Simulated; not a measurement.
# Cost against accuracy in the optics of VO2 (model structure)

Aim: to see which settings the spectrum of VO2 (model structure) depends on, and what each costs. The structure is a model built here, which may or may not match a known phase.

Calculated with an electronic-structure code; DFT, PBE+U, plane-wave PAW, default files, scalar-relativistic, independent-particle optical response without local fields.

## 1. The starting structure

The cell holds 3 atoms: 1 V and 2 O. Its edges and angles: a = 2.637 Å, b = 2.637 Å, c = 28.382 Å, α = 90.0°, β = 90.0°, γ = 120.0°. All S replaced by O in a single layer of VS2. Vacuum lies along c. The height across the vacuum is the one that the program set for its solve, not the one typed.

## 2. Relaxation

Spectra hang on bond lengths, so the cell is first brought to its minimum.

This step: DFT, PBE+U, plane-wave PAW, default files, scalar-relativistic, relaxation.

Input file input.yaml:

```yaml
crystal:
  lattice:
    - [2.63734981, 0.0, 0.0]
    - [-1.3186749, 2.28401193, 0.0]
    - [0.0, 0.0, 18.84047793]
  atoms:
    - { symbol: V, position: [0.33333333, 0.66666667, 0.5], spin: 2.0 }
    - { symbol: O, position: [0.0, 0.0, 0.56080425] }
    - { symbol: O, position: [0.66666667, 0.33333333, 0.43919575] }
  periodic: [true, true, false]
magnetization:
  spin_polarized: true
kpoints:
  mp_grid: { grid: [12, 12, 1] }
scf:
  occupations: { method: fermi_dirac, width: 0.05 }
hamiltonian:
  xc: pbe
  pseudopotentials: { kind: paw }
  hubbard: [{ species: V, l: d, u_eff: 3.25 }]
output:
  forces: true
  stress: true
relax:
  f_tol: 0.02
  max_steps: 50
  cell: {}
```

Run with:

```
dft run input.yaml --threads 4 --pin off --max-ram 8192MiB --backend cpu --events-out ev --progress --plain --runs-dir out
```

Numbers of over 12 decimals in the logs are rounded to 6 here.

The log of the run:

```text
[...]
cell:  # Å, volume = 216.0506 Å³
    - [2.919934, -0.080128, 0]
    - [-1.529360, 2.648929, 0]
    - [0, 0, 28.382325]
  atoms:
    - { symbol: V, position: [0.333333, 0.666667, 0.331905] }
    - { symbol: O, position: [-0.018462, -0.0092309, 0.365436] }
    - { symbol: O, position: [0.685128, 0.342564, 0.298374] }
[key lines of the parts left out:]
SCF converged after 6 iterations
Magnetization: 1.0000 μB (13.0000 up, 12.0000 down)
Free energy (F): -4046.113051 eV
Fermi energy:    -6.982079 eV
P = ½ c Tr σ = 0.0194 N/m
```

The job ended after 2.3 min (4 threads of AMD EPYC 7R13 (Zen 3), shared host; peak memory 1.5 GiB).

With the open boundary the program solves in a cell lengthened to 28.4 Å along the normal; volumes below are of that cell.

The steps of the relaxation:

| step | energy less that of the first step (eV) | largest force component (eV/Å) | volume (Å³) |
| --- | --- | --- | --- |
| 1 | 0.0000 | 0.7080 | 170.97 |
| 2 | -0.6194 | 0.1602 | 188.04 |
| 3 | -0.7792 | 0.0776 | 201.59 |
| 4 | -0.7843 | 0.0475 | 204.82 |
| 5 | -0.7842 | 0.0323 | 205.40 |
| 6 | -0.7842 | 0.0000 | 205.47 |
| 7* | -1.0503 | 0.1670 | 205.47 |
| 8 | -1.0991 | 0.1891 | 216.75 |
| 9 | -1.1009 | 0.0061 | 216.87 |
| 10* | -1.1135 | 0.0067 | 216.87 |
| 11 | -1.1134 | 0.0002 | 217.13 |
| 12* | -1.1135 | 0.0002 | 217.13 |
| 13 | -1.1737 | 0.6065 | 217.13 |
| 14 | -1.2149 | 0.4899 | 216.29 |
| 15 | -1.2605 | 0.1622 | 215.17 |
| 16 | -1.2636 | 0.0950 | 216.65 |
| 17 | -1.2648 | 0.0510 | 215.79 |
| 18 | -1.2650 | 0.0016 | 215.93 |
| 19* | -1.2661 | 0.0018 | 215.93 |
| 20 | -1.2661 | 0.0008 | 216.05 |
| 21* | -1.2661 | 0.0008 | 216.05 |
| 21* | -1.2661 | 0.0008 | 216.05 |

Relaxation steps marked * repeat the geometry before them on a plane-wave basis chosen anew for their cell, so energy and pressure can jump there.

| cell as run | before | after | change |
| --- | --- | --- | --- |
| a (Å) | 2.637 | 2.921 | +10.8 % |
| b (Å) | 2.637 | 3.059 | +16.0 % |
| γ (°) | 120.00 | 121.57 | +1.3 % |

The atoms that moved most (Å, along periodic axes as changes of fractional coordinates times the final cell, across vacuum about the mean position):

| atom | dx | dy | dz | length |
| --- | --- | --- | --- | --- |
| O3 | 0.040 | 0.023 | 0.194 | 0.199 |
| O2 | -0.040 | -0.023 | -0.194 | 0.199 |

Final coordinates:

```cif
data_structure
_symmetry_space_group_name_H-M 'P 1'
_symmetry_Int_Tables_number 1
_cell_length_a 2.9210
_cell_length_b 3.0587
_cell_length_c 28.3823
_cell_angle_alpha 90.000
_cell_angle_beta 90.000
_cell_angle_gamma 121.572
_cell_volume 216.05
loop_
_atom_site_label
_atom_site_type_symbol
_atom_site_fract_x
_atom_site_fract_y
_atom_site_fract_z
_atom_site_occupancy
V1 V 0.33333 0.66667 0.33191 1
O2 O 0.98154 0.99077 0.36544 1
O3 O 0.68513 0.34256 0.29837 1
```

The relaxation ends with a largest force component of 7.8e-4 eV/Å.

## 3. Spectrum

The spectrum is a sum over vertical transitions between filled and empty bands at the fixed density, so many empty bands are needed.

This step: DFT, PBE+U, plane-wave PAW, default files, scalar-relativistic, independent-particle optical response without local fields.

Input file input.yaml:

```yaml
crystal:
  lattice:
    - [2.9199336667, -0.080128057, 0.0]
    - [-1.5293597606, 2.6489288151, 0.0]
    - [0.0, 0.0, 16.9]
  atoms:
    - { symbol: V, position: [0.3333333333, 0.6666666667, 0.5], spin: 2.0 }
    - { symbol: O, position: [-0.0184617946, -0.0092308973, 0.5563126801] }
    - { symbol: O, position: [0.6851284613, 0.3425642306, 0.4436873199] }
magnetization:
  spin_polarized: true
kpoints:
  mp_grid: { grid: [11, 11, 1] }
scf:
  occupations: { method: gaussian, width: 0.02 }
hamiltonian:
  xc: pbe
  pseudopotentials: { kind: paw }
  hubbard: [{ species: V, l: d, u_eff: 3.25 }]
output:
  optics:
    e_range: [0, 10]
    de: 0.05
    sigma: 0.05
    nscf_kmesh: { grid: [20, 20, 1] }
    bands: { spectra_wanted_up_to: 10 }
```

The log of the run:

```text
[...]
Crystal: 3 atoms, lattice volume = 128.645 Å³
Basis set: ecut = 420 eV, 2501 PW (Γ)
Bands: 18, of which v1, the nominal top of the filled ones, is band 13 counted from 1 (12 counted from 0)
[...]
k-points: 36 of 121
[...]
SCF 1 converged in 29 iterations: F = -4046.113017 eV  dr2 = 2.21e-13
[...]
k-points: 61 of 121
[...]
SCF converged after 29 iterations
Magnetization: 1.0000 μB (13.0000 up, 12.0000 down)
[...]
Free energy (F): -4046.113017 eV
[...]
Fermi energy:    -3.014510 eV
[...]
(head of the table of spectra)
# eps_inf(xx yy zz) = 3.131501 2.770520 1.943259
# eps_inf_bands = all
# eps_inf_summed_bands(xx yy zz) = 3.004683 2.639463 1.793542
# eps_inf_completed(xx yy zz) = 3.131501 2.770520 1.943259
# k_sum = mesh_cells
# eps2_relative_error = 0.0007
# eps_inf_relative_error = 0.0042
# f_sum_n_eff(xx yy zz) = 8.723803 8.449643 7.239031 of n_electrons = 25.000000
# f_sum_n_eff_momentum_only(xx yy zz) = 6.793223 6.699034 5.662287
# n_bands = 24
# n_bands_set_by = photon_energy
# valid_up_to_ev = 12.306495
# evaluated_top_ev = 80.950000
# all_electron_strengths = true
# band_completion = completed
# lanczos_steps = 25
# wanted_up_to_ev = 10.000000
# change_inside_cells = 0.0046 (estimated)
```

Elapsed: 85 s, on 4 threads; peak memory 1.8 GiB.

Numbers from this step:

| Item | Value |
| --- | --- |
| magnetization | 1.0000 μB |
| absolute magnetization | 1.210 μB |
| site moments | 0.8327, -0.04624, -0.04624 μB |
| static polarisability along x | 2.867 Å |
| onset (0.5 % absorbance, or the direct gap if higher) | 1.572 eV |
| strongest absorbance peak | 6.214 eV |
| peak absorbance | 16.31 % |
| least direct gap on the mesh | 1.572 eV |
| bands summed | 24 |
| spectra valid up to | 12.31 eV |
| program's estimate of the k-sum error in Im epsilon | 0.07 % |
| electrons in the f-sum | 8.724 |

The absorbance of the free sheet has structure finer than the step of the table below, so its rows give means over 0.25 eV, whole bins alone (the curve runs from 0 to 9.4 eV). Peaks (eV: height): E ∥ x 2.300: 4.58, 3.800: 7.23, 4.350: 10.4, 4.900: 14.8, 5.600: 14.3, 6.200: 16.2, 6.950: 13.8; E ∥ y 2.500: 3.37, 3.850: 5.27, 4.850: 14.8, 5.350: 14.0, 6.250: 14.4, 6.750: 11.9.

Table of absorbance of the free sheet by photon energy; means over each step:

| photon energy (eV) | E ∥ x (%) | E ∥ y (%) |
| --- | --- | --- |
| 1.25 | 0 | 0 |
| 1.50 | 0.631 | 0.268 |
| 1.75 | 1.76 | 0.707 |
| 2.00 | 0.904 | 0.494 |
| 2.25 | 3.26 | 2.13 |
| 2.50 | 3.55 | 2.81 |
| 2.75 | 1.90 | 1.56 |
| 3.00 | 2.20 | 1.67 |
| 3.25 | 3.00 | 2.29 |
| 3.50 | 4.63 | 3.17 |
| 3.75 | 6.67 | 4.49 |
| 4.00 | 5.55 | 3.90 |
| 4.25 | 7.86 | 5.16 |
| 4.50 | 8.34 | 6.11 |
| 4.75 | 9.01 | 9.64 |
| 5.00 | 11.4 | 10.9 |
| 5.25 | 10.4 | 11.2 |
| 5.50 | 12.7 | 12.1 |
| 5.75 | 12.1 | 11.2 |
| 6.00 | 12.3 | 12.1 |
| 6.25 | 14.9 | 13.6 |
| 6.50 | 11.6 | 10.8 |
| 6.75 | 12.6 | 11.4 |
| 7.00 | 12.0 | 10.7 |
| 7.25 | 9.13 | 9.32 |
| 7.50 | 7.35 | 8.20 |
| 7.75 | 6.21 | 6.41 |
| 8.00 | 5.48 | 6.27 |
| 8.25 | 4.15 | 4.68 |
| 8.50 | 3.64 | 3.88 |
| 8.75 | 4.15 | 4.52 |
| 9.00 | 4.36 | 4.66 |
| 9.25 | 4.73 | 4.42 |

## 4. Sum at the mesh points, 19×19×1

Without k·p interpolation the sum runs over the mesh points alone, as most programs do it; it is cheaper and noisier.

input.yaml, as its differences from that of step 3:

```diff
@@ -24,3 +24,4 @@
     sigma: 0.05
-    nscf_kmesh: { grid: [20, 20, 1] }
+    nscf_kmesh: { grid: [19, 19, 1] }
+    kdotp_interpolation: "off"
     bands: { spectra_wanted_up_to: 10 }
```

The log of the run:

```text
[...]
Crystal: 3 atoms, lattice volume = 128.645 Å³
Basis set: ecut = 420 eV, 2501 PW (Γ)
Bands: 18, of which v1, the nominal top of the filled ones, is band 13 counted from 1 (12 counted from 0)
[...]
k-points: 36 of 121
[...]
SCF 1 converged in 29 iterations: F = -4046.113017 eV  dr2 = 2.21e-13
[...]
k-points: 61 of 121
[...]
SCF converged after 29 iterations
Magnetization: 1.0000 μB (13.0000 up, 12.0000 down)
[...]
Free energy (F): -4046.113017 eV
[...]
Fermi energy:    -3.014510 eV
[...]
(head of the table of spectra)
# eps_inf(xx yy zz) = 3.130928 2.770055 1.942938
# eps_inf_bands = all
# eps_inf_summed_bands(xx yy zz) = 3.004157 2.639070 1.793249
# eps_inf_completed(xx yy zz) = 3.130928 2.770055 1.942938
# k_sum = mesh_points (output.optics.kdotp_interpolation: off)
# eps_inf_relative_error = 0.0041
# f_sum_n_eff(xx yy zz) = 8.724440 8.449954 7.237609 of n_electrons = 25.000000
# f_sum_n_eff_momentum_only(xx yy zz) = 6.793128 6.699876 5.661469
# n_bands = 24
# n_bands_set_by = photon_energy
# valid_up_to_ev = 12.306579
# evaluated_top_ev = 80.800000
# all_electron_strengths = true
# band_completion = completed
# lanczos_steps = 15
# wanted_up_to_ev = 10.000000
```

It took 47 s on 4 threads; peak memory 1.3 GiB.

Numbers from this step:

* static polarisability along x: 2.866 Å
* least direct gap on the mesh: 1.576 eV

The sum runs over mesh points 0.13 Å⁻¹ apart with no interpolation, so peaks are partly noise of the mesh and static values carry its error.

The absorbance of the free sheet, E ∥ x has structure finer than the step of the table below, so its rows give means over 0.5 eV, whole bins alone (the curve runs from 0 to 9.4 eV). Peaks (eV: height): base run 2.30: 4.58, 3.80: 7.23, 4.35: 10.4, 4.90: 14.8, 5.60: 14.3, 6.20: 16.2, 6.95: 13.8; sum at the mesh points, 19×19×1 4.35: 10.8, 4.90: 15.6, 5.10: 11.7, 5.40: 13.7, 6.25: 16.0, 6.90: 14.0, 7.25: 10.00.

The runs together, line E ∥ x. Absorbance of the free sheet, E ∥ x against photon energy; means over each step:

| photon energy (eV) | base run (%) | sum at the mesh points, 19×19×1 (%) |
| --- | --- | --- |
| 1.0 | 0 | 0 |
| 1.5 | 0.836 | 0.817 |
| 2.0 | 1.38 | 1.39 |
| 2.5 | 3.34 | 3.33 |
| 3.0 | 2.22 | 2.30 |
| 3.5 | 4.71 | 4.57 |
| 4.0 | 6.25 | 6.22 |
| 4.5 | 7.98 | 8.02 |
| 5.0 | 10.9 | 10.9 |
| 5.5 | 12.4 | 12.3 |
| 6.0 | 12.9 | 13.0 |
| 6.5 | 12.3 | 12.3 |
| 7.0 | 11.6 | 11.5 |
| 7.5 | 7.77 | 7.78 |
| 8.0 | 5.17 | 5.17 |
| 8.5 | 3.77 | 3.81 |
| 9.0 | 4.54 | 4.50 |

The static polarisability stays at 2.87 Å and the least direct gap goes from 1.57 to 1.58 eV, in 56 % of the base run's time.

## 5. Outcome

```
static polarisability along x                         : 2.87 Å
onset (0.5 % absorbance, or the direct gap if higher) : 1.57 eV
strongest absorbance peak                             : 6.21 eV
peak absorbance                                       : 16.3 %
```

In words: The static polarisability changes by under 1 % in “sum at the mesh points, 19×19×1”. Lines 0.05 eV wide carry a tail of absorption under the direct gap, past the threshold already at 1.52 eV. Excitons and phonon-assisted transitions are missing, and so are local fields. In the base run ε includes the program's bounded estimate of what the bands above those summed add. The magnetic state comes from one start and need not be the lowest. In the base run the cell is 16.9 Å high, and the in-plane polarisability is (ε − 1) times that height over 4π; a run in another cell uses its own height.

[Logs are printed without paths, hosts, clocks, repeated set-up lines and the standing remarks that a program may print on its own settings, such as how far it seeks lower states.]

[Hosts, paths, dates, database ids (printed as entryN), source tags and the programs' standing remarks are cut or masked in the printed files.]
